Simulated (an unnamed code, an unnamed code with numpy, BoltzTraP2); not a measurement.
# Carriers in BeTe

How do electrons and holes move in BeTe? Find the band edges, their curvature and the transport coefficients against doping.

Method: DFT LDA, scalar-relativistic, plane waves, PAW, in the unnamed code.

Report form: the programs' logs are mostly left out.

**1. The structure**

It takes space group P6_3mc (No. 186, hexagonal). Conventional cell: a = 3.997 Å, b = 3.997 Å, c = 6.587 Å, α = 90.00°, β = 90.00°, γ = 120.00°. Nearest to Be lie 4 Te at 2.45 to 2.46 Å. Te has 4 Be at 2.45 to 2.46 Å nearest. Farther neighbours and most contacts between anions are not listed.

**2. A first look on a coarse mesh**

A cheap first run: it tells metal from semiconductor and sets the mesh and the occupations of what follows.

input.yaml

```yaml
crystal:
  lattice:
    - [3.996638, 0.0, 0.0]
    - [-1.998319, 3.46119, 0.0]
    - [0.0, 0.0, 6.586771]
  atoms:
    - { symbol: Be, position: [0.666667, 0.333333, 0.500433] }
    - { symbol: Be, position: [0.333333, 0.666667, 0.000433] }
    - { symbol: Te, position: [0.666667, 0.333333, 0.874568] }
    - { symbol: Te, position: [0.333333, 0.666667, 0.374568] }
kpoints:
  mp_grid: { grid: [6, 6, 4] }
hamiltonian:
  xc: lda
scf:
  occupations: { method: gaussian, width: 0.1 }
output:
  forces: true
  stress: true
  eigenvalues: true
```

Run with:

```sh
$ dft run input.yaml --threads 2 --pin off --max-ram 5120MiB --backend cpu --events-out ev --progress --plain --runs-dir out
```

Run time: 2.2 s. Hardware: 2 threads of Arm Neoverse V2, shared host; peak memory 0.3 GiB.

Numbers from this step:

* free energy: -13832.2173 eV
* pressure: -3.453 GPa
* energy per atom: -3458.0543 eV
* volume per atom: 22.78 Å³
* VBM k: 0, 0, 0
* CBM k: 0, -0.5, 0
* gap on the ground-state mesh: 2.199 eV
* direct gap on the ground-state mesh: 2.690 eV

The cell starts stretched (-3.5 GPa), and the mesh shows a gap of 2.20 eV.

**3. Relaxing the structure**

Band edges move by tens of meV for each per cent of volume, so cell and ions are relaxed before anything is read from the bands.

input.yaml, the sections that differ from step 2:

```yaml
kpoints:
  mp_grid: { grid: [9, 9, 4] }
scf:
  occupations: { method: gaussian, width: 0.02 }
output:
  forces: true
  stress: true
  eigenvalues: true
  write_density: true
  write_potential: true
  elf: true
  volumetric_format: npy
relax:
  adjacent_minimum: "off"
  f_tol: 0.005
  max_steps: 80
  cell: { stress_tol: 0.05 }
# crystal, hamiltonian: as in step 2
```

Elapsed: 18 s, on 2 threads; peak memory 0.35 GiB.

Step by step:

```tsv
step	energy less that of the first step (eV)	largest force component (eV/Å)	pressure (GPa)	volume (Å³)
1	0.0000	0.0067	-3.48	91.12
2	-0.0447	0.0169	2.27	82.83
3	-0.0634	0.0011	-0.20	85.92
4	-0.0636	0.0018	0.00	85.65
5*	-0.0627	0.0018	-0.01	85.65
```

Relaxation steps marked * repeat the geometry before them on a plane-wave basis chosen anew for their cell, so energy and pressure can jump there.

The run keeps the 12 symmetry operations that it works with, so distortions that break them were not tested.

```tsv
conventional cell, symmetrised	before	after	change
a (Å)	3.997	3.912	-2.1 %
b (Å)	3.997	3.912	-2.1 %
c (Å)	6.587	6.463	-1.9 %
volume (Å³/atom)	22.78	21.41	-6.0 %
```

This step gave:

```
free energy                         : -13832.2867 eV
pressure                            : -0.007636 GPa
energy per atom                     : -3458.0717 eV
volume per atom                     : 21.41 Å³
CBM k                               : 0.3333, 0.3333, 0
gap on the ground-state mesh        : 2.066 eV
direct gap on the ground-state mesh : 2.845 eV
```

ELF in the ac plane at fractional y = 0.333, with atoms of Be and Te within 0.2 Å of it. It is the smooth field of the valence electrons, not physical close to the nuclei.

Ten even steps from '0' (0.00) to '9' (0.87), each cell a mean:
```
85347875322467
85347763100257
75346752000146
64236653000256
53124664322456
41013666655666
21001478888875
10001358999864
11111246788643
33333333222233
66566652000145
77677873000267
87677885100378
76667886312578
76666765322467
66666653212346
56665431100124
45654310000012
23443110000001
12222111121111
22222234455443
43224566666666
64236776555677
```
Columns run along a (3.9 Å), rows up along c (6.5 Å). Atoms in or near the plane, at fractional coordinates: Be at (0.67, 0.50), Te at (0.67, 0.87).

Electrostatic potential energy in the ac plane at fractional y = 0.333, with atoms of Be and Te within 0.2 Å of it. With pseudopotentials it is smooth inside the atoms' cores, unlike the true potential.

Ten even steps from '0' (-22 eV) to '9' (27 eV), each cell a mean:
```
66666532465324
56666424999623
56666426999823
56666424999623
66666532576324
66666653222245
66666665434456
66666665555566
66666665434556
66666653100356
66666652000145
65556552000045
55555553100255
55445555323455
54445566555566
55555666666666
65556666666666
66666666666666
66666666666666
66666666666666
66666666666666
66666665444556
66666653222245
```
Columns run along a (3.9 Å; values clipped at the 3rd and 97th percentile), rows up along c (6.5 Å). Atoms in or near the plane, at fractional coordinates: Be at (0.67, 0.50), Te at (0.67, 0.87).

Valence density in the ac plane at fractional y = 0.333, with atoms of Be and Te within 0.2 Å of it. It is the smooth field of the valence electrons, not physical close to the nuclei.

Ten steps, logarithmic in the rise over the least value, from '_' (0 e/Å³) to '@' (16 e/Å³), each cell a mean:
```
..........::--==**####++--::
::........::--**%%@@%%##==--
....__....::--##@@@@@@%%++--
....____..::--**%%@@@@##==::
..______....::==**####++--::
__________..::--======--::..
____________..::------::....
____________....::::::::..__
____________......::::....__
____________................
..................__........
..................____......
::::::::::::................
::::::::::::................
::::::::::..................
..::::::......__________....
............________________
__......____________________
____________________________
____________________________
______________..........____
__________....::::::::::....
....____....::----==----::::
```
Columns run along a (3.9 Å), rows up along c (6.5 Å). Atoms in or near the plane, at fractional coordinates: Be at (0.67, 0.50), Te at (0.67, 0.87).

**4. Tighter thresholds**

The runs that follow take small differences, which need a base closer to rest than an ordinary relaxation gives.

input.yaml

```yaml
crystal:
  lattice:
    - [3.9117519988, 0.0, 0.0]
    - [-1.9558759994, 3.3876766042, 0.0]
    - [0.0, 0.0, 6.4633189468]
  atoms:
    - { symbol: Be, position: [0.6666666667, 0.3333333333, 0.5007930219] }
    - { symbol: Be, position: [0.3333333333, 0.6666666667, 0.0007930219] }
    - { symbol: Te, position: [0.6666666667, 0.3333333333, 0.8742079781] }
    - { symbol: Te, position: [0.3333333333, 0.6666666667, 0.3742079781] }
kpoints:
  mp_grid: { grid: [9, 9, 4] }
hamiltonian:
  xc: lda
scf:
  occupations: { method: fixed }
output:
  forces: true
  stress: true
  eigenvalues: true
relax:
  adjacent_minimum: "off"
  f_tol: 0.001
  max_steps: 60
  cell: { stress_tol: 0.01 }
```

The job ended after 13 s (2 threads; peak memory 0.34 GiB).

Little changed from the start: no atom moved by 0.005 Å and no cell edge by 0.1 %.

Numbers from this step:

- pressure: 5.12e-4 GPa
- gap on the ground-state mesh: 2.064 eV
- direct gap on the ground-state mesh: 2.846 eV

**5. Bands over the whole zone**

A mesh of 18×18×10 points at fixed density shows where the extrema lie and feeds the interpolation.

input.yaml

```yaml
crystal:
  lattice:
    - [3.9114902498, 0.0, 0.0]
    - [-1.9557451249, 3.387449923, 0.0]
    - [0.0, 0.0, 6.4633217837]
  atoms:
    - { symbol: Be, position: [0.6666666667, 0.3333333333, 0.5008167188] }
    - { symbol: Be, position: [0.3333333333, 0.6666666667, 0.0008167188] }
    - { symbol: Te, position: [0.6666666667, 0.3333333333, 0.8741842812] }
    - { symbol: Te, position: [0.3333333333, 0.6666666667, 0.3741842812] }
kpoints:
  mp_grid: { grid: [9, 9, 4] }
  band_path:
    path:
      - [[0.0, 0.0, 0.0], [0.5, 0.0, 0.0], [0.33333333, 0.33333333, 0.0], [0.0, 0.0, 0.0], [0.0, 0.0, 0.5], [0.5, 0.0, 0.5], [0.33333333, 0.33333333, 0.5], [0.0, 0.0, 0.5]]
      - [[0.5, 0.0, 0.5], [0.5, 0.0, 0.0]]
      - [[0.33333333, 0.33333333, 0.5], [0.33333333, 0.33333333, 0.0]]
    npoints: 8
hamiltonian:
  xc: lda
scf:
  occupations: { method: gaussian, width: 0.01 }
  n_extra_bands: 10
output:
  eigenvalues: true
  boltztrap: { nscf_kmesh: [18, 18, 10] }
checkpoint:
  read: start.run
  write: ck
  compress: false
  write_wavefunctions: false
  write_every: 100000
```

Elapsed: 25 s, on 2 threads; peak memory 0.47 GiB; 51 s of CPU time.

The electronic bands at the labelled points (eV, zero at the Fermi level of the run; v1 is the highest filled band, c1 the lowest empty one):

```tsv
point	v4	v3	v2	v1	c1	c2	c3	c4
Γ	-2.34	-1.25	-1.03	-1.03	1.81	2.29	2.29	2.45
halfway	-3.73	-3.27	-2.10	-1.76	1.53	3.08	3.20	3.27
M	-5.08	-3.89	-3.59	-2.33	1.07	2.73	3.19	3.45
halfway	-4.98	-4.65	-3.70	-3.29	1.66	2.62	4.26	4.65
K	-5.58	-4.22	-4.22	-4.15	1.03	5.04	5.04	5.58
halfway	-4.48	-3.50	-2.42	-2.30	2.42	2.76	3.32	3.60
Γ	-2.34	-1.25	-1.03	-1.03	1.81	2.29	2.29	2.45
halfway	-2.19	-2.19	-1.29	-1.29	1.93	2.55	2.55	2.64
A	-1.79	-1.79	-1.79	-1.79	2.25	2.25	3.17	3.17
halfway	-3.52	-3.52	-2.65	-2.65	1.92	1.92	3.79	3.79
L	-3.26	-3.26	-3.25	-3.25	1.36	1.36	2.35	2.35
halfway	-4.36	-4.36	-2.98	-2.98	1.98	1.98	3.35	3.35
H	-5.20	-5.20	-2.87	-2.87	2.23	2.23	3.68	3.68
halfway	-3.57	-3.57	-3.16	-3.16	2.76	2.76	3.46	3.46
A	-1.79	-1.79	-1.79	-1.79	2.25	2.25	3.17	3.17
jump to L	-3.26	-3.26	-3.25	-3.25	1.36	1.36	2.35	2.35
halfway	-4.38	-3.72	-3.13	-2.65	1.23	1.57	2.98	3.78
M	-5.08	-3.89	-3.59	-2.33	1.07	2.73	3.19	3.45
jump to H	-5.20	-5.20	-2.87	-2.87	2.23	2.23	3.68	3.68
halfway	-5.72	-4.52	-3.51	-3.51	1.81	3.33	3.33	5.57
K	-5.58	-4.22	-4.22	-4.15	1.03	5.04	5.04	5.58
```

On this path the gap is indirect, 2.06 eV, with the valence top at Γ and the conduction bottom at K. The least direct gap is 2.85 eV.

**6. Curvature at the band edges**

The curvature is taken from levels at small steps around each extremum, in 13 directions and at two step lengths.

input.yaml, the sections that differ from step 5:

```yaml
kpoints:
  mp_grid: { grid: [9, 9, 4] }
output:
  eigenvalues: true
  eigenstates:
    kpoints:
      - [0.333333333, 0.333333333, 0.0]
      - [0.338313597, 0.330843201, 0.0]
      - [0.333333333, 0.337646369, 0.0]
      - [0.333333333, 0.333333333, 0.008229357]
      - [0.336854912, 0.334622321, 0.0]
      - [0.336854912, 0.328522768, 0.0]
      - [0.336854912, 0.331572544, 0.005819034]
      - [0.336854912, 0.331572544, -0.005819034]
      [... 204 more points cut here ...]
# crystal, hamiltonian, scf, checkpoint: as in step 5
```

It took 22 s on 2 threads; peak memory 0.47 GiB.

Numbers from this step:

```
gap                             : 2.064 eV
least direct gap at the extrema : 2.846 eV
```

Principal masses from central differences at 0.008 and 0.03 1/Å; none where several bands meet, where no mass tensor could be fitted or where the gap at the point is too small for a parabola. Band extrema:

```tsv
band	point	k1	k2	k3	valleys in the zone	degeneracy	E - E_VBM (eV)	direct gap there (eV)	m1 (m_e)	m2 (m_e)	m3 (m_e)	DOS mass of one valley (m_e)	conductivity mass (m_e)	non-parabolicity (1/eV)
conduction	K	0.3333	0.3333	0	2	1	2.064	5.182	0.265	0.448	0.448	0.376	0.364	-
conduction	M	0	-0.5	0	3	1	2.099	3.399	0.143	1.34	1.47	0.656	0.356	-
conduction	Γ	0	0	0	1	1	2.846	2.846	0.195	0.195	1.94	0.419	0.278	-
valence	Γ	0	0	0	1	2	0	2.846	-	-	-	-	-	-
```

Cartesian directions of the cell. Directional masses, by row:

```tsv
band	point	branch from the edge	offset from the edge (eV)	m along 100 (m_e)	m along 010 (m_e)	m along 001 (m_e)	m along 110 (m_e)	m along 101 (m_e)	m along 011 (m_e)	m along 111 (m_e)
conduction	K	1	0	0.448	0.448	0.265	0.448	0.333	0.333	0.364
conduction	M	1	0	0.143	1.47	1.34	0.261	0.258	1.41	0.356
conduction	Γ	1	0	0.195	0.195	1.95	0.195	0.354	0.354	0.278
valence	Γ	1	0	0.848	0.855	0.782	0.851	0.814	0.815	0.826
valence	Γ	2	0	0.159	0.159	0.782	0.159	0.264	0.264	0.216
```

The band alignment (eV, zero at the valence-band maximum):

```tsv
	energy (eV)
conduction K	2.06
conduction M	2.10
conduction Γ	2.85
valence Γ	0.00
valence Γ	0.00
```

The refined gap is 2.064 eV, within a few meV of the value on the ground-state mesh. Spin–orbit coupling is left out, and with these heavy atoms it can move the edges and change the masses.

**7. Transport from the interpolated bands**

The bands are interpolated by star functions and summed on a fine mesh. With rigid bands and one relaxation time τ, the Seebeck coefficient is free of τ and the conductivities scale with it.

This step: DFT LDA, scalar-relativistic, plane waves, PAW (unnamed code with numpy post-processing).

This step gave:

| Property | Result |
| --- | --- |
| hole density-of-states mass at 300 K | 0.912 m_e, all valleys |
| electron density-of-states mass at 300 K | 1 m_e, all valleys; rough where light |
| gap used | 2.064 eV |

Rigid bands, constant relaxation time; rows that the mesh does not resolve are left out; y agrees with x. Transport, by row, the first 40 of 48 rows:

```tsv
T (K)	doping (cm^-3, + holes)	mu - E_VBM (eV)	S x (uV/K)	S z (uV/K)	sigma/tau x (1/(Ω m s))	sigma/tau z (1/(Ω m s))	kappa_e/tau x (W/(m K s))	kappa_e/tau z (W/(m K s))	S² sigma/tau x (W/(m K² s))	S² sigma/tau z (W/(m K² s))	R_H, B along z (cm³/C)	Lorenz number (1e-8 V²/K²)	conductivity mass (m_e)	minority/majority carriers	mean S with tau ~ 1/DOS (uV/K)
300	-1.00e21	2.258	-78.7	-73.3	9.16e19	3.69e19	6.12e14	2.56e14	5.67e11	1.99e11	-0.00225	2.24	0.384	2.60e-40	-43
300	-3.00e20	2.17	-131.1	-111.5	2.68e19	1.26e19	1.92e14	9.09e13	4.61e11	1.56e11	-0.00865	2.39	0.383	2.50e-38	-64.9
300	-1.00e20	2.116	-199.9	-162.5	8.47e18	4.77e18	5.87e13	3.29e13	3.39e11	1.26e11	-0.0298	2.31	0.389	6.20e-37	-115.2
300	-3.00e19	2.074	-291.1	-237.8	2.44e18	1.63e18	1.71e13	1.08e13	2.07e11	9.21e10	-0.109	2.31	0.389	1.00e-35	-172.7
300	-1.00e19	2.042	-380.5	-320.3	8.01e17	5.78e17	5.72e12	3.77e12	1.16e11	5.93e10	-0.341	2.33	0.388	1.10e-34	-246.4
300	-3.00e18	2.009	-481.9	-418.9	2.39e17	1.78e17	1.72e12	1.15e12	5.54e10	3.13e10	-1.16	2.34	0.387	1.30e-33	-341.7
300	-1.00e18	1.98	-575.9	-512	7.94e16	5.99e16	5.75e11	3.87e11	2.63e10	1.57e10	-3.48	2.34	0.387	1.20e-32	-433.9
300	-1.00e17	1.921	-773.9	-709.7	7.93e15	6.01e15	5.76e10	3.89e10	4.75e9	3.03e9	-34.9	2.35	0.386	1.20e-30	-631.2
300	1.00e17	0.1392	677.7	672.2	5.55e15	3.46e15	3.01e10	2.03e10	2.55e9	1.56e9	121	1.84	0.581	1.20e-30	631
300	1.00e18	0.0793	479.5	474.2	5.55e16	3.46e16	3.02e11	2.03e11	1.28e10	7.77e9	12.1	1.85	0.581	1.20e-32	433
300	3.00e18	0.05	385.4	380.5	1.67e17	1.04e17	9.10e11	6.12e11	2.48e10	1.50e10	4	1.86	0.581	1.20e-33	339.2
300	1.00e19	0.0159	283.6	280.1	5.57e17	3.43e17	3.08e12	2.07e12	4.48e10	2.69e10	1.18	1.88	0.58	1.00e-34	238.7
300	3.00e19	-0.021	194.6	194.7	1.68e18	1.01e18	9.60e12	6.39e12	6.35e10	3.84e10	0.378	1.95	0.581	8.00e-36	152.9
300	1.00e20	-0.0794	110.3	117.9	5.49e18	3.33e18	3.45e13	2.28e13	6.68e10	4.63e10	0.102	2.14	0.591	2.50e-37	76.8
300	3.00e20	-0.172	60.5	73.6	1.52e19	1.04e19	1.07e14	7.71e13	5.57e10	5.61e10	0.0278	2.38	0.621	2.30e-39	34
300	1.00e21	-0.3526	34	40	4.63e19	4.12e19	3.34e14	2.93e14	5.36e10	6.58e10	0.00722	2.39	0.632	6.50e-43	17.7
600	-1.00e21	2.24	-131.8	-127.6	8.91e19	3.63e19	1.05e15	4.68e14	1.55e12	5.92e11	-0.00225	2	0.394	9.50e-21	-84.9
600	-3.00e20	2.136	-215.4	-198.1	2.68e19	1.18e19	3.26e14	1.56e14	1.24e12	4.64e11	-0.0081	2.06	0.388	2.40e-19	-135.6
600	-1.00e20	2.064	-300.9	-274.2	8.80e18	4.18e18	1.09e14	5.56e13	7.97e11	3.14e11	-0.0256	2.1	0.388	2.90e-18	-204.6
600	-3.00e19	1.995	-400.8	-368.9	2.62e18	1.30e18	3.29e13	1.73e13	4.21e11	1.76e11	-0.0876	2.12	0.388	3.60e-17	-294.7
600	-1.00e19	1.937	-494.3	-460.6	8.71e17	4.37e17	1.10e13	5.83e12	2.13e11	9.27e10	-0.265	2.12	0.388	3.40e-16	-384.6
600	-3.00e18	1.874	-597.7	-563.2	2.61e17	1.32e17	3.29e12	1.76e12	9.32e10	4.18e10	-0.887	2.13	0.388	3.80e-15	-486.5
600	-1.00e18	1.817	-692.2	-657.6	8.70e16	4.40e16	1.10e12	5.86e11	4.17e10	1.90e10	-2.66	2.13	0.388	3.40e-14	-580.7
600	-1.00e17	1.698	-890.6	-855.9	8.69e15	4.40e15	1.10e11	5.86e10	6.90e9	3.22e9	-26.6	2.13	0.388	3.40e-12	-778.9
600	1.00e17	0.3329	768.1	781.6	5.36e15	3.44e15	6.05e10	4.63e10	3.17e9	2.10e9	103	1.97	0.597	3.40e-12	717
600	1.00e18	0.2136	569.8	583.4	5.36e16	3.44e16	6.06e11	4.64e11	1.74e10	1.17e10	10.2	1.97	0.597	3.40e-14	518.8
600	3.00e18	0.1562	475.4	489.1	1.61e17	1.03e17	1.82e12	1.39e12	3.64e10	2.47e10	3.41	1.97	0.597	3.80e-15	424.5
600	1.00e19	0.0919	372.6	386.8	5.35e17	3.44e17	6.09e12	4.66e12	7.43e10	5.15e10	1.01	1.98	0.597	3.30e-16	322.1
600	3.00e19	0.0295	280.6	296.1	1.60e18	1.03e18	1.85e13	1.41e13	1.26e11	9.06e10	0.332	2.01	0.599	3.20e-17	231.1
600	1.00e20	-0.0517	186.4	204.8	5.23e18	3.47e18	6.37e13	4.86e13	1.82e11	1.46e11	0.0934	2.1	0.607	2.00e-18	139.6
600	3.00e20	-0.1565	116.6	136.9	1.49e19	1.09e19	1.97e14	1.55e14	2.03e11	2.04e11	0.0274	2.25	0.622	8.90e-20	74.6
600	1.00e21	-0.3442	66.2	77.5	4.59e19	4.10e19	6.37e14	5.68e14	2.01e11	2.46e11	0.00725	2.31	0.637	7.10e-22	36.8
900	-1.00e21	2.213	-168.9	-170.9	8.62e19	3.58e19	1.38e15	6.71e14	2.46e12	1.05e12	-0.00231	1.83	0.406	4.90e-14	-121.4
900	-3.00e20	2.085	-263.2	-256.1	2.62e19	1.13e19	4.18e14	2.11e14	1.81e12	7.39e11	-0.00792	1.83	0.399	8.40e-13	-192.4
900	-1.00e20	1.989	-354.2	-342.4	8.72e18	3.85e18	1.40e14	7.25e13	1.09e12	4.52e11	-0.0242	1.84	0.397	8.80e-12	-272.9
900	-3.00e19	1.891	-456.5	-442.6	2.61e18	1.17e18	4.23e13	2.20e13	5.45e11	2.29e11	-0.0815	1.85	0.396	1.00e-10	-370.6
900	-1.00e19	1.805	-550.7	-536.2	8.71e17	3.91e17	1.41e13	7.38e12	2.64e11	1.12e11	-0.245	1.85	0.396	9.40e-10	-463.4
900	-3.00e18	1.711	-654.3	-639.6	2.61e17	1.18e17	4.23e12	2.22e12	1.12e11	4.81e10	-0.818	1.85	0.396	1.00e-8	-566.4
900	-1.00e18	1.626	-748.9	-734.1	8.71e16	3.92e16	1.41e12	7.40e11	4.88e10	2.11e10	-2.45	1.85	0.396	9.40e-8	-660.9
900	-1.00e17	1.447	-947.3	-932.5	8.71e15	3.92e15	1.41e11	7.42e10	7.81e9	3.41e9	-24.5	1.86	0.396	9.50e-6	-859.2
```

Mean of the diagonal. Seebeck coefficient against p-type doping:

```tsv
p-type doping (cm^-3)	300 K (μV/K)	600 K (μV/K)	900 K (μV/K)
1.0e17	676	773	835
1.0e18	478	574	637
3.0e18	384	480	542
1.0e19	282	377	439
3.0e19	195	286	346
1.0e20	113	192	249
3.0e20	64.8	123	169
1.0e21	36	70	100
```

Density of states against energy, zero at the valence-band maximum; read off at these points:

```tsv
energy (eV)	density of states (states/eV/cell)
-1.50	2.51
-1.40	2.31
-1.30	2.10
-1.20	1.65
-1.10	1.44
-1.00	1.27
-0.90	1.12
-0.80	0.99
-0.70	0.791
-0.60	0.650
-0.50	0.514
-0.40	0.469
-0.30	0.366
-0.20	0.262
-0.10	0.163
0.00	0.02
0.10	0
0.20	0
0.30	0
0.40	0
0.50	0
0.60	0
0.70	0
0.80	0
0.90	0
1.00	0
1.10	0
1.20	0
1.30	0
1.40	0
1.50	0
1.60	0
1.70	0
1.80	0
1.90	0
2.00	0
2.10	0.111
2.20	0.469
2.30	1.16
2.40	1.24
2.50	1.55
2.60	1.55
2.70	1.79
2.80	2.15
2.90	2.54
3.00	2.7
3.02	3.03
3.10	2.69
3.16	3.27
3.20	3.02
3.30	2.65
3.40	2.24
3.50	2.33
```

Settings: bands on 18×18×10 points, 1429 star functions (5 a point), sums on 108×108×55; no shift of the gap.

The thermal density-of-states mass of electrons, 1 mₑ, differs from 0.60 mₑ from the curvature and the valley count: further valleys within a few kT add their states.

[end of part 1 of 2]

[Launcher and loader lines and one remark on files are left out of these logs.]

[Logs are printed without paths, hosts, clocks, repeated set-up lines and the standing remarks that a program may print on its own settings, such as how far it seeks lower states.]

[Hosts, paths, dates, database ids (printed as entryN), source tags and the programs' standing remarks are cut or masked in the printed files.]
